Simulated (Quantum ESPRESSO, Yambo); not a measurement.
LiBr (Fm-3m), treated twice.

```
Li Br
1.0
     0.00000    2.75065    2.75065
     2.75065    0.00000    2.75065
     2.75065    2.75065    0.00000
Li Br
1 1
Direct
  0.00000 0.00000 0.00000
  0.50000 0.50000 0.50000
```

The cell and positions come from the Crystallography Open Database and are kept as given unless a step says otherwise.

The first (Yambo, G0W0 on PBE, norm-conserving files, 4×4×4 mesh, 210 bands, screening to 231.3 eV, Godby-Needs plasmon pole) moved the gap on the mesh from 4.94 eV to 7.90 eV.

**Question.** What gap does the second give (Yambo, one-shot Hartree-Fock on PBE, norm-conserving files, 4×4×4 mesh, 210 bands, static)?

13.84 eV, that is +5.93 eV from the first. Without screening, exchange opens the gap far too much.

The 4×4×4 mesh is coarse for this cell, which bears on the long-range parts of exchange and screening.

The many-body steps are scalar-relativistic: spin-orbit coupling is not in them.

Measured cost of this study's runs, whether or not they are used above (LiBr, 2 atoms, cutoff 76 Ry), all on 4 MPI ranks of Arm Neoverse V2, shared host:

| program | run | level | k-mesh | bands | screening cutoff | frequencies | wall time |
| --- | --- | --- | --- | --- | --- | --- | --- |
| Quantum ESPRESSO's pw.x | SCF | PBE | 6×6×6 | – | – | – | 4 s |
| Quantum ESPRESSO's pw.x | states at fixed density | PBE | 4×4×4 | 501 | – | – | 53 s |

Each time is that of one step. Some steps read the files of earlier runs, which need not all be listed here.

[Paths, hosts, dates, memory and timing lines, banners, echoed tables and standing remarks are left out of the program output.]

[Logs are printed without paths, hosts, clocks, repeated set-up lines and the standing remarks that a program may print on its own settings, such as how far it seeks lower states.]

[Runs of the session that timed out or met a known fault of the program may be left out.]

[Hosts, paths, dates, database ids (printed as entryN), source tags and the programs' standing remarks are cut or masked in the printed files.]

[This study's Quantum ESPRESSO runs used version 7.5.]
